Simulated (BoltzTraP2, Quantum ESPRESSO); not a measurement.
# Band extrema and thermoelectric coefficients of GaAs, part 6 of 6

How do electrons and holes move in GaAs? Find the band edges, their curvature and the transport coefficients against doping.

Quantum ESPRESSO 7.5; DFT PBEsol, scalar-relativistic, plane waves, PseudoDojo norm-conserving pseudopotentials.

So far. Step 7 (Curvature at the band edges): The refined gap is 0.442 eV, within a few meV of the value on the ground-state mesh. The valence top is threefold here, which spin–orbit coupling would split. Step 8 (Boltzmann transport at constant relaxation time): The thermal density-of-states mass of electrons, 0.042 mₑ, differs from 0.026 mₑ from the curvature and the valley count: the sum on the mesh is rough for so light a band.

### 9. The same bands in BoltzTraP2

BoltzTraP2 reads the same dense bands, as an independent check.

This step: DFT PBEsol, scalar-relativistic, plane waves, PseudoDojo norm-conserving pseudopotentials; rigid bands, constant relaxation time (BoltzTraP2 26.3.1).

Run with:

```console
$ btp2 -vv -n 8 interpolate -m 10 -e -0.2 -E 0.2 x.save
$ btp2 -vv -n 8 integrate interpolation.bt2 300:801:250
```

Numbers of over 12 decimals in the logs are rounded to 6 here.

What it wrote:

```text
[... loader messages cut ...]
INFO    │ successfully loaded a Quantum ESPRESSO calculation
INFO    │ Fermi energy: 0.318405
INFO    │ Number of independent second-order linear response tensors: 1
INFO    │ Nvalence (before BANDANA) = 28
INFO    │ BANDANA output
INFO    │ 11 0.067188 0.318405 True
INFO    │ 12 0.171472 0.318405 True
INFO    │ 13 0.194441 0.318405 True
INFO    │ 14 0.334659 0.487376 True
INFO    │ 15 0.376664 0.536105 True
INFO    │ 16 0.454740 0.690797 True
INFO    │ 17 0.454740 0.690797 True
INFO    │ Nvalence (after BANDANA chops off low and high lying bands) = 6.0
INFO    │ there are 256 irreducible k points in the input
INFO    │ 2560 irreducible k points have been requested
INFO    │ 48 unique rotations
INFO    │ 122880 total k points in the sphere
INFO    │ 2934 irreducible k points have been generated
INFO    │ the interpolation took 0.921 s
INFO    │ about to save the results to <dir>
INFO    │ saving the results took 0.16 s
INFO    │ successfully loaded a BT2 calculation
INFO    │ Fermi energy: 0.318405
INFO    │ sucessfully loaded interpolation.bt2
INFO    │ rebuilding the bands took 1.81 s
INFO    │ computing the DOS took 1.03 s
INFO    │ smoothing the DOS took 0.000568 s
INFO    │ Temperatures: [300. 550. 800.]
INFO    │ Fermi level from DFT: 0.318405
INFO    │ Refined Fermi level: 0.326688
INFO    │ Intrinsic chemical potential for each T: [0.32668772 0.33092565 0.33289913]
INFO    │ Chemical potentials: [0.09072955 0.09120432 0.09167908 ... 0.66614463 0.66661939 0.66709416]
INFO    │ computing the FD moments took 0.345 s
INFO    │ trace output file: interpolation.trace
INFO    │ conductivity/seebeck output file: interpolation.condtens
INFO    │ Hall coefficient output file: interpolation.halltens
INFO    │ JSON output file: interpolation.btj
```

The job ended after 7.9 s (8 threads of Intel Xeon 6975P-C (Granite Rapids), shared host; peak memory 0.89 GiB; 12 s of CPU time).

Resolved: 1.6 or more steps of the interpolation mesh to the thermal or Fermi wavevector, and some 400 points in the thermal shell; interpolated between the rows of .condtens and .halltens to the stated doping; x, y and z agree. Transport, by row:

```
T (K)  doping (cm^-3, + holes)  mu - E_VBM (eV)  S x (uV/K)  sigma/tau x (1/(Ω m s))  kappa_e/tau x (W/(m K s))  R_H xyz, B along z (cm³/C)  resolved by the mesh
  300                 -1.00e21            1.354       -34.9                  1.34e20                    9.88e14                    -0.00507                   yes
  300                 -3.00e20            1.134       -41.9                  5.25e19                    3.49e14                     -0.0174                    no
  300                 -1.00e20            1.013       -63.8                  2.16e19                    1.44e14                     -0.0568                    no
  300                 -3.00e19           0.9192       -60.8                  7.72e18                    8.21e13                      -0.222                    no
  300                 -1.00e19           0.7653         -87                  3.49e18                    2.91e13                      -0.699                    no
  300                 -1.00e18           0.5177       -77.8                  6.92e17                    3.15e12                       -5.49                    no
  300                  1.00e18           0.0876       540.4                  7.59e16                    4.15e11                        6.87                   yes
  300                  1.00e19           0.0256       343.4                  7.71e17                    4.17e12                       0.691                   yes
  300                  3.00e19          -0.0077       251.2                  2.37e18                    1.26e13                       0.234                   yes
  300                  1.00e20          -0.0546         152                  8.24e18                    4.46e13                      0.0723                    no
  300                  3.00e20          -0.1254        74.4                  2.40e19                    1.54e14                       0.019                    no
  300                  1.00e21          -0.2797        33.3                  7.09e19                    5.08e14                     0.00608                   yes
  550                 -1.00e21            1.339       -53.5                  1.31e20                    1.81e15                    -0.00517                   yes
  550                 -3.00e20            1.124       -76.7                  5.02e19                    6.45e14                      -0.018                   yes
  550                 -1.00e20           0.9939      -111.2                  2.01e19                    2.84e14                     -0.0595                    no
  550                 -3.00e19           0.8787       -98.9                  8.05e18                    1.62e14                      -0.221                    no
  550                 -1.00e19           0.7396       -77.7                  3.70e18                    6.52e13                      -0.674                    no
  550                 -1.00e18           0.4945      -173.5                  5.66e17                    6.61e12                        -6.2                    no
  550                  1.00e18           0.2088       568.2                  8.16e16                    2.74e12                        4.88                   yes
  550                  1.00e19           0.0982         407                  7.90e17                    7.55e12                        0.66                   yes
  550                  3.00e19           0.0426       313.4                  2.38e18                    2.24e13                        0.22                   yes
  550                  1.00e20          -0.0267       212.4                  7.93e18                    7.78e13                      0.0646                   yes
  550                  3.00e20          -0.1124       128.8                  2.32e19                    2.54e14                      0.0198                   yes
  550                  1.00e21          -0.2735          66                  7.03e19                    8.81e14                     0.00561                   yes
  800                 -1.00e21             1.32         -77                  1.28e20                    2.57e15                    -0.00523                   yes
  800                 -3.00e20            1.106      -109.3                  4.85e19                    9.35e14                     -0.0183                   yes
  800                 -1.00e20           0.9635      -146.5                  1.93e19                    4.33e14                     -0.0613                   yes
  800                 -3.00e19           0.8297        -147                  7.67e18                    2.32e14                      -0.228                    no
  800                 -1.00e19           0.6959      -132.7                  3.49e18                    1.03e14                      -0.691                    no
  800                 -1.00e18            0.465      -205.6                  5.91e17                    2.33e13                       -5.26                    no
  800                  1.00e18           0.3322        92.3                  2.06e17                    4.37e13                       -7.65                   yes
  800                  1.00e19           0.1857       433.1                  7.87e17                    2.18e13                       0.528                   yes
  800                  3.00e19           0.1072         355                  2.32e18                    3.60e13                       0.205                   yes
  800                  1.00e20            0.014       255.5                  7.66e18                    1.11e14                      0.0614                   yes
  800                  3.00e20            -0.09         169                  2.24e19                    3.46e14                      0.0196                   yes
  800                  1.00e21          -0.2628        93.9                  6.94e19                    1.20e15                     0.00543                   yes
```

Where its mesh resolves the carriers it lies within 6 µV/K of the own sums, in the mean over directions.

### 10. Results

```json
{
 "gap": "0.442 eV, direct",
 "valence-band maximum": "Γ",
 "conduction-band minimum": "Γ",
 "electron masses (mₑ)": "0.0262, 0.0262, 0.0262",
 "hole masses along [100], from the top branch down (mₑ)": "0.341, 0.341, 0.0261",
 "hole masses along [111], from the top branch down (mₑ)": "0.803, 0.803, 0.024",
 "Seebeck coefficient at 300 K, p-type 1e19 cm⁻³ (x, y, z)": "341, 341, 341 µV/K"
}
```

In words: GaAs has a direct gap of 0.44 eV at this level, from Γ to Γ, with conductivity masses of 0.026 mₑ (from the curvature) for electrons and 0.37 mₑ (thermal average) for holes. The conduction valley is nearly isotropic. It turns non-parabolic quickly (2.2 per eV), so the mass rises with filling. The valence top is 3-fold degenerate, so holes have several branches whose masses depend on direction. Spin–orbit coupling, left out here, would split a branch off, which lowers the hole density of states and the p-type Seebeck coefficient. At 1e20 cm⁻³ and 300 K the power factor over τ is larger for holes, by a factor of 1.9; equal relaxation times are assumed, which favours heavy bands. At low doping and high temperature, carriers excited across this gap cut the Seebeck coefficient and raise the Lorenz number. BoltzTraP2 and the finer own interpolation differ by 2 µV/K in the median over 5 shared points, 5 at most. In a two-band k·p picture mₑ/m* = 1 + E_P/E_g, which gives a Kane energy of 16 eV: the mass scales with the gap, so a level that opens the gap makes the electrons heavier. Between 1e17 and 1e18 cm⁻³ the Seebeck coefficient of holes falls by 198 µV/K, the (k/e) ln 10 = 198 µV/K a decade of a non-degenerate gas. The Lorenz number goes from 1.94 there (1.86 for one parabolic band at constant τ) to 2.38 at 1e21 cm⁻³, near the degenerate limit of 2.44, in 1e-8 V²/K². Semilocal functionals usually give gaps that are too small, and light masses that are too light along with them. Spin–orbit coupling is left out, which can shift and split bands of the heavier elements.

Computed beside measured:

| quantity | measured | PBEsol PseudoDojo norm-conserving, Quantum ESPRESSO |
| --- | --- | --- |
| band gap (direct gap) (eV) | 1.412 | 0.44 (-0.97 eV) |

Measured values from arxiv:0805.2212 (2008).

How well it matches: The band gap is off by -0.97 eV: a clear miss. Local and semilocal functionals usually give gaps below the measured ones. Zero-point and thermal motion shift the measured gap.

[Launcher and loader lines and one remark on files are left out of these logs.]

[Logs are printed without paths, hosts, clocks, repeated set-up lines and the standing remarks that a program may print on its own settings, such as how far it seeks lower states.]

[Hosts, paths, dates, database ids (printed as entryN), source tags and the programs' standing remarks are cut or masked in the printed files.]
